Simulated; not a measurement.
# Pb_Ga in GaN (P6_3mc), charge +1, part 2 of 2

How does the lattice of GaN (P6_3mc) respond to Pb_Ga at charge +1, and which states lie at the filling edge? The model is a cell of 72 host atoms with 1 Ga taken out and 1 Pb put in.

Plane-wave PAW DFT, r2SCAN; relaxation and single points of a defect supercell at fixed charge in a uniform background.

So far: The structure; Relaxing the atoms, r2SCAN.

## 2. Relaxing the atoms, r2SCAN (continued)

Level of this step: plane-wave PAW DFT, r2SCAN; relaxation of all atoms of a defect supercell at fixed charge in a uniform background; PAW set soft_1.

The steps of the relaxation:

| step | energy less that of the first step (eV) | largest force component (eV/Å) |
| --- | --- | --- |
| 1 | 0.0000 | 4.1843 |
| 2 | -2.9281 | 0.9070 |
| 3 | -3.3062 | 0.1511 |
| 4 | -3.3128 | 0.0275 |
| 5 | -3.3131 | 0.0056 |

The atoms that moved most (Å, from the sites as typed, ahead of the random displacement, the mean shift of all atoms taken out):

| atom | dx | dy | dz | length |
| --- | --- | --- | --- | --- |
| N11 | -0.151 | -0.092 | -0.065 | 0.188 |
| N43 | 0.004 | 0.177 | -0.065 | 0.188 |
| N40 | 0.002 | -0.001 | 0.184 | 0.184 |
| N35 | 0.134 | -0.077 | -0.063 | 0.167 |
| Ga9 | -0.029 | -0.021 | -0.071 | 0.079 |
| Ga41 | 0.004 | 0.035 | -0.070 | 0.079 |
| Ga37 | 0.043 | -0.025 | 0.059 | 0.077 |
| Ga33 | 0.032 | -0.018 | -0.068 | 0.077 |

The largest force component ends at 0.0056 eV/Å, within the tolerance of 0.02 eV/Å. The energy fell by 3.31 eV, counted from the randomly displaced start.

Neighbours of Pb34 at the end:

| atom | distance (Å) |
| --- | --- |
| N35 | 2.124 |
| N43 | 2.126 |
| N11 | 2.127 |
| N40 | 2.141 |
| N36 | 3.197 |
| Ga42 | 3.228 |
| Ga10 | 3.228 |
| Ga66 | 3.238 |
| Ga2 | 3.238 |
| Ga58 | 3.242 |
| Ga26 | 3.242 |
| Ga41 | 3.248 |
| Ga9 | 3.249 |
| Ga45 | 3.252 |
| Ga13 | 3.253 |
| Ga33 | 3.259 |

## 3. Single point on the relaxed structure

The relaxed structure is kept and the sampling changed to a 2×2×2 shifted mesh. This run also reports how far each state near the gap is spread.

The sampling is now a 2×2×2 shifted mesh.

File qp1.point/input.yaml:

```yaml
crystal:
  checkpoint: "../qp1.relax.run"
  host: checkpoint
total_charge: 1
basis:
  ecutwfc: 500
  xc_grid: 2
hamiltonian:
  xc: r2scan
  pseudopotentials: { kind: paw, paw: { folder: soft_1 } }
kpoints:
  mp_grid: { grid: [2, 2, 2], shift: [0.5, 0.5, 0.5] }
scf:
  occupations: { method: fermi_dirac, width: 0.01 }
  max_iter: 100
output:
  forces: true
  eigenvalues: true
  charged_corrections:
    epsilon: [5.83, 5.83, 6.02]
    static_epsilon: [10.1, 10.1, 11.19]
    defect_position: [0.444444, 0.555556, 0.499553]
  eigenstates: { localisation: true }
  populations: true
  band_densities: [{ bands: [v1, v1] }, { bands: [c1, c1] }]
  write_density: true
  write_potential: true
  volumetric_format: npy
checkpoint:
  read: "../qp1.relax.run"
  write: "../qp1.point.run"
  compress: false
  write_wavefunctions: false
  write_every: 100000
```

Run with:

```bash
dft run input.yaml --threads 4 --pin off --max-ram 15073MiB --backend cpu --events-out ev --progress --plain --runs-dir out
```

Numbers of over 12 decimals in the logs are rounded to 6 here.

The program printed:

```text
[...]
crystal.checkpoint: the structure is that of <dir>, a `relax` run, at its step 5: its result, under r2scan at a charge of 1 e; 72 atoms read, 0 with a starting moment; crystal.structure_sha256 for this input is
[...]
Crystal: 72 atoms, lattice volume = 818.845 Å³
Basis set: ecut = 500 eV, 20899 PW (Γ), exchange–correlation on 144×144×160 points (8 copies of the dense FFT grid, shifted against one another)
Bands: 396, of which v1, the nominal top of the filled ones, is band 324 counted from 1 (323 counted from 0)
Symmetry: 1 space group operations
[...]
k-points: 4 of 8 (time reversal used)
[...]
Stability of the state it starts from, as read at its close in the unpolarized treatment: not read negative (Ritz values of 1 − χ₀K, real part plus size of imaginary part, from 1.1 to 1.5, by its mixing steps under no symmetry)
[...]
SCF iter   7: F=-158489.933258 eV  HF=-158489.933258 eV  |F-HF|=5.29e-8  |Δ(HF+E_count)|=   6.20e-8  Δρ=3.58e-6  dr2=9.66e-8  dr2_τ=1.41e-8  ethr=1.54e-11  ⟨swp⟩=12.2  Hψ=13215  notcnv=0
SCF 1 converged in 7 iterations: F = -158489.933258 eV  dr2 = 9.66e-8
[...]
SCF converged after 7 iterations
Free energy (F): -158489.933258 eV
[...]
Internal energy: -158489.933258 eV  (E = F + TS)
E sigma→0 (E₀):  -158489.933258 eV
Fermi energy:    10.890611 eV
[...]
--- Forces (eV/Å), atoms counted from 1 ---
  atom   1  Ga    -0.01341621    -0.00003112     0.00269694
  atom   2  Ga    -0.02022950    -0.03808855     0.00124181
  [... 8 atoms left out ...]
  atom  11  N      0.03213636     0.13561405    -0.03922675
  [... 14 atoms left out ...]
  atom  26  Ga     0.00490532    -0.00054882     0.00086595
  [... 7 atoms left out ...]
  atom  34  Pb     0.01969056    -0.01943435     0.00560506
  atom  35  N      0.04579785    -0.02320852    -0.01568113
  atom  36  N     -0.01010736     0.01002356     0.01136903
  [... 3 atoms left out ...]
  atom  40  N     -0.01199351     0.00842129     0.03419984
  [... 1 atom left out ...]
  atom  42  Ga     0.00963327    -0.01180820    -0.00315903
  atom  43  N     -0.09656226    -0.09019686    -0.03480934
  [... 14 atoms left out ...]
  atom  58  Ga     0.00199175    -0.01193273     0.00061576
  [... 7 atoms left out ...]
  atom  66  Ga     0.02085809     0.03488751     0.00301093
  [... 6 atoms left out ...]
  max |Σ_I F_I| component: 8.32e-3 eV/Å
[...]
F Makov-Payne    = n/a  (the rows are of the electrons' constant alone; dft place-levels tells what screens the charge)
[...]
--- Band table (eV) ---
[...]
[... further k-points left out ...]
--- Löwdin populations: 72 sites ---
  site symbol       q [e]
     0     Ga     12.1368
     1     Ga     12.1481
  [... 8 atoms left out ...]
    10      N      5.7995
  [... 14 atoms left out ...]
    25     Ga     12.1482
  [... 7 atoms left out ...]
    33     Pb     12.6470
    34      N      5.8019
    35      N      5.8171
  [... 3 atoms left out ...]
    39      N      5.8009
  [... 1 atom left out ...]
    41     Ga     12.1488
    42      N      5.7995
  [... 14 atoms left out ...]
    57     Ga     12.1483
  [... 7 atoms left out ...]
    65     Ga     12.1482
  [... 6 atoms left out ...]
  spilling = 0.001827 (of n_electrons = 648.000000)
--- Band densities, each state counted as filled ---
  window                                       electrons  max residual (eV)  cut levels
  bands: [v1, v1]                               2.000000             3.2e-9           0
  bands: [c1, c1]                               2.000000             1.2e-4           0
```

Run time: 2.8 min. Hardware: 4 threads of Arm Neoverse V2, shared host; peak memory 7.2 GiB.

In the SCF lines HF is the Harris–Foulkes energy and dr2 the Hartree energy of the density residual, in eV; the loop may stop once dr2 is under the threshold and the program's other checks hold. Hψ counts applications of the Hamiltonian.

Under r2SCAN at a 2×2×2 shifted mesh the largest force component on this structure is 0.14 eV/Å, so it isn't at rest in these settings.

From eigenstates.tsv, first k-point; energies on the run's zero. The participation number counts the atoms that a state is spread over, of 72; bands count from 0.

| spin | band | energy (eV) | occupation | participation | largest share on | share |
| --- | --- | --- | --- | --- | --- | --- |
| both | 318 | 9.047 | 2.00 | 38.1 | N47 | 0.05 |
| both | 319 | 9.068 | 2.00 | 42.2 | N56 | 0.04 |
| both | 320 | 9.120 | 2.00 | 46.4 | N60 | 0.04 |
| both | 321 | 9.134 | 2.00 | 43.3 | N31 | 0.04 |
| both | 322 | 9.352 | 2.00 | 47.0 | N24 | 0.03 |
| both | 323 | 9.403 | 2.00 | 46.2 | N55 | 0.03 |
| both | 324 | 12.419 | 0.00 | 8.2 | Pb34 | 0.23 |
| both | 325 | 13.696 | 0.00 | 67.4 | Pb34 | 0.02 |
| both | 326 | 14.322 | 0.00 | 59.0 | N19 | 0.03 |
| both | 327 | 14.384 | 0.00 | 54.6 | N36 | 0.04 |
| both | 328 | 14.581 | 0.00 | 64.7 | Pb34 | 0.04 |

Under r2SCAN at the first k-point of a 2×2×2 shifted mesh, the highest filled state is spread over 46 of 72 atoms, and the lowest empty one, 3.02 eV above it, is spread over 8 of 72 atoms.

Valence electrons by atom (Löwdin), nearest atoms first, with the excess over far atoms of the same element, which can also hold differences between inequivalent host sites (the log counts sites from 0):

| atom | distance from the centre (Å) | electrons | excess |
| --- | --- | --- | --- |
| Pb34 | 0.01 | 12.647 | - |
| N35 | 2.12 | 5.802 | -0.012 |
| N43 | 2.13 | 5.799 | -0.015 |
| N11 | 2.13 | 5.799 | -0.015 |
| N40 | 2.14 | 5.801 | -0.013 |
| N36 | 3.20 | 5.817 | 0.003 |
| Ga58 | 3.23 | 12.148 | 0.011 |
| Ga26 | 3.23 | 12.148 | 0.011 |

Smooth density of the highest filled band in the ac plane at fractional y = 0.556, through the centre, with atoms of Ga and N and Pb within 0.45 Å of it.

Ten steps, logarithmic in the rise over the least value, from '_' (0.00 × 1e-2 Å⁻³) to '@' (3.33 × 1e-2 Å⁻³), each cell a mean:
```
==--++**====++**++==--++**----++****==--++**====++****
++--..__..==++****==::..__..==++****++--......==++****
--::____..::======--::____..::======--::____..--==++==
..__________..::::..__________..::::..________....::::
__________..______......__....________________________
::----::----::....--====--++==::....::----::----::....
==####**%%**--..::++##%%%%@@**--..::==######%%**--..::
++##@@%%@@**==....==######%%**--..::++##@@@@@@**==..::
--++++==**++--..__::----::==--..__..--++++==**==::__..
......__::::..______________________..::..__::..______
____......__________..........__________......________
::--**##--..........--====--::........::++##++::::::::
--::==++::::------..::------..::--==--::==++----==++==
==::..__..--====--::________..--====--::____..--==++++
::..______::::--::..________..::----::..______::------
____________......______________....____________......
....____......____....____....______....____......____
--==--::====::....--==----====::..::--==--::====::..::
++##%%##%%**==::::++##%%##%%**==..::++##%%##%%##==::::
**%%@@@@@@##==..::++%%@@@@@@##==..::++%%@@@@@@##==..::
==****++##++--....--++++==**++::....==****++**++--....
..::....::::..____......__....______..::..__::::..____
__....::..........__....::..__..........::::..........
----##%%++--------::--**%%++::----------##%%++----==--
```
Columns run along a (9.5 Å), rows up along c (10.4 Å). Atoms in or near the plane, at fractional coordinates: Ga at (0.11, 0.50), N at (0.11, 0.19), Ga at (0.11, 0.00), N at (0.11, 0.69), Pb at (0.44, 0.50), N at (0.44, 0.19), Ga at (0.44, 0.00), N at (0.44, 0.71), Ga at (0.78, 0.50), N at (0.78, 0.19), Ga at (0.78, 0.00), N at (0.78, 0.69).

Smooth density of the lowest empty band in the ac plane at fractional y = 0.556, through the centre, with atoms of Ga and N and Pb within 0.45 Å of it.

Values in Å⁻³, 13 rows by 16 columns, each cell a mean:
```
 0.00  0.00  0.00  0.00  0.00  0.00  0.00  0.00  0.00  0.00  0.00  0.00  0.00  0.00  0.00  0.00
 0.00  0.00  0.00  0.00  0.00  0.00  0.01  0.01  0.00  0.00  0.00  0.00  0.00  0.00  0.00  0.00
 0.00  0.00  0.00  0.00  0.00  0.01  0.03  0.04  0.02  0.00  0.00  0.00  0.00  0.00  0.00  0.00
 0.00  0.00  0.00  0.00  0.00  0.00  0.05  0.16  0.02  0.00  0.00  0.00  0.00  0.00  0.00  0.00
 0.00  0.00  0.01  0.00  0.00  0.00  0.09  0.22  0.02  0.00  0.00  0.00  0.01  0.00  0.00  0.00
 0.00  0.00  0.00  0.00  0.01  0.04  0.05  0.02  0.05  0.02  0.00  0.00  0.00  0.00  0.00  0.00
 0.00  0.00  0.00  0.00  0.00  0.03 -0.01 -0.12  0.05  0.01  0.00  0.00  0.00  0.00  0.00  0.00
 0.00  0.00  0.00  0.00  0.00  0.01  0.06  0.08  0.03  0.00  0.00  0.00  0.00  0.00  0.00  0.00
 0.00  0.00  0.00  0.00  0.00  0.00  0.01  0.01  0.00  0.00  0.00  0.00  0.00  0.00  0.00  0.00
 0.00  0.00  0.00  0.00  0.00  0.00  0.00  0.00  0.00  0.00  0.00  0.00  0.00  0.00  0.00  0.00
 0.00  0.00  0.01  0.00  0.00  0.00  0.00  0.01  0.00  0.00  0.00  0.00  0.01  0.00  0.00  0.00
 0.00  0.00  0.00  0.00  0.00  0.00  0.00  0.00  0.00  0.00  0.00  0.00  0.00  0.00  0.00  0.00
 0.00  0.00  0.00  0.00  0.00  0.00  0.00  0.00  0.00  0.00  0.00  0.00  0.00  0.00  0.00  0.00
```
Columns run along a (9.5 Å), rows up along c (10.4 Å). Atoms in or near the plane, at fractional coordinates: Ga at (0.11, 0.50), N at (0.11, 0.19), Ga at (0.11, 0.00), N at (0.11, 0.69), Pb at (0.44, 0.50), N at (0.44, 0.19), Ga at (0.44, 0.00), N at (0.44, 0.71), Ga at (0.78, 0.50), N at (0.78, 0.19), Ga at (0.78, 0.00), N at (0.78, 0.69).

Electrostatic potential energy in the ac plane at fractional y = 0.556, through the centre, with atoms of Ga and N and Pb within 0.45 Å of it. With pseudopotentials it is smooth inside the atoms' cores, unlike the true potential.

Ten even steps from '0' (-33 eV) to '9' (38 eV), each cell a mean:
```
569975566558975566558975566
555555666555545666555555666
665556666665556666665556666
666666666666666666666666666
566666555666666555566666555
565555545553245544555555544
541025555530015555541025555
630015656641025656630015655
653246666654456666653246666
655456666543345666655455666
557755565410003566546764566
479984565301101456569995566
569974565300101566558985566
555545666531014566555555666
665556666655455666665556666
666666666666666666666666666
566666555666666555666666555
565555545565455544565555544
541025555541025555541025555
630015555630015555630015655
653246666653246666653236666
655456666655455666655455666
556755666556755566556755566
569985566569985566569985566
```
Columns run along a (9.5 Å; values clipped at the 3rd and 97th percentile), rows up along c (10.4 Å). Atoms in or near the plane, at fractional coordinates: Ga at (0.11, 0.50), N at (0.11, 0.19), Ga at (0.11, 0.00), N at (0.11, 0.69), Pb at (0.44, 0.50), N at (0.44, 0.19), Ga at (0.44, 0.00), N at (0.44, 0.71), Ga at (0.78, 0.50), N at (0.78, 0.19), Ga at (0.78, 0.00), N at (0.78, 0.69).

From the caveats of place-levels on the r2SCAN run of this state at a 2×2×2 shifted mesh, each cut to its opening words:

- charge +1: its displacements don't fall off away from the defect: farther atoms stand 0.013 Å off the host's places

## 4. Results

```json
{
  "charge": "+1",
  "total moment": "none, the run has no spin polarisation",
  "energy gained in the first finished relaxation of this state as set up": "3.31 eV, from the randomly displaced start",
  "largest displacement from the ideal sites": "0.19 Å",
  "neighbours of Pb34": "N 2.12, N 2.13, N 2.13, N 2.14, N 3.20, Ga 3.23, Ga 3.23, Ga 3.24, Ga 3.24, Ga 3.24, Ga 3.24, Ga 3.25, Ga 3.25, Ga 3.25 Å",
  "correction by place-levels, image charge and alignment (r2SCAN)": "0.44 eV",
  "move of Pb34 off its site": "0.01 Å",
  "highest filled state at the first k-point": "spread over 46 of 72 atoms",
  "lowest empty state at the first k-point": "3.02 eV above it, spread over 8 of 72 atoms"
}
```

In words: At charge +1 the cell relaxes by 3.31 eV from its start (a figure that depends in part on that start) in its first finished relaxation; after the last one (r2SCAN) atoms stand up to 0.19 Å from the ideal sites; at the first k-point the highest filled state is spread over 46 of 72 atoms and the lowest empty one lies 3.02 eV above it. place-levels (r2SCAN) holds charge +1 at 0 μB (lowest) and 2 μB (2.38 eV over the lowest), and puts (+1/0) at 2.12 eV above the valence top, with a gap of 2.35 eV. The energy fell by 3.313 eV from the randomly displaced start; against the sites as typed, N11 ends farthest off, by 0.19 Å, once the mean shift is taken out. Against a neutral run at the same places, place-levels reads the difference in charge as narrow (1.27 Å where it is widest against the cell, wide from 1.43 Å); the carrier so read can be that of either run. Limits: r2SCAN makes the gap too small and tends to spread out bound carriers; spin–orbit coupling, which can matter with heavy atoms, is left out; force components of up to 0.14 eV/Å remain in a run at the final settings.

[Logs are printed without paths, hosts, clocks, repeated set-up lines and the standing remarks that a program may print on its own settings, such as how far it seeks lower states.]

[Hosts, paths, dates, database ids (printed as entryN), source tags and the programs' standing remarks are cut or masked in the printed files.]

[A defect's name tells the site on which it was built; relaxed atoms can leave that site.]

[For some hosts the program warned that the k-mesh of the response run may be too coarse for force constants and the static dielectric constant; such warnings are not shown here.]
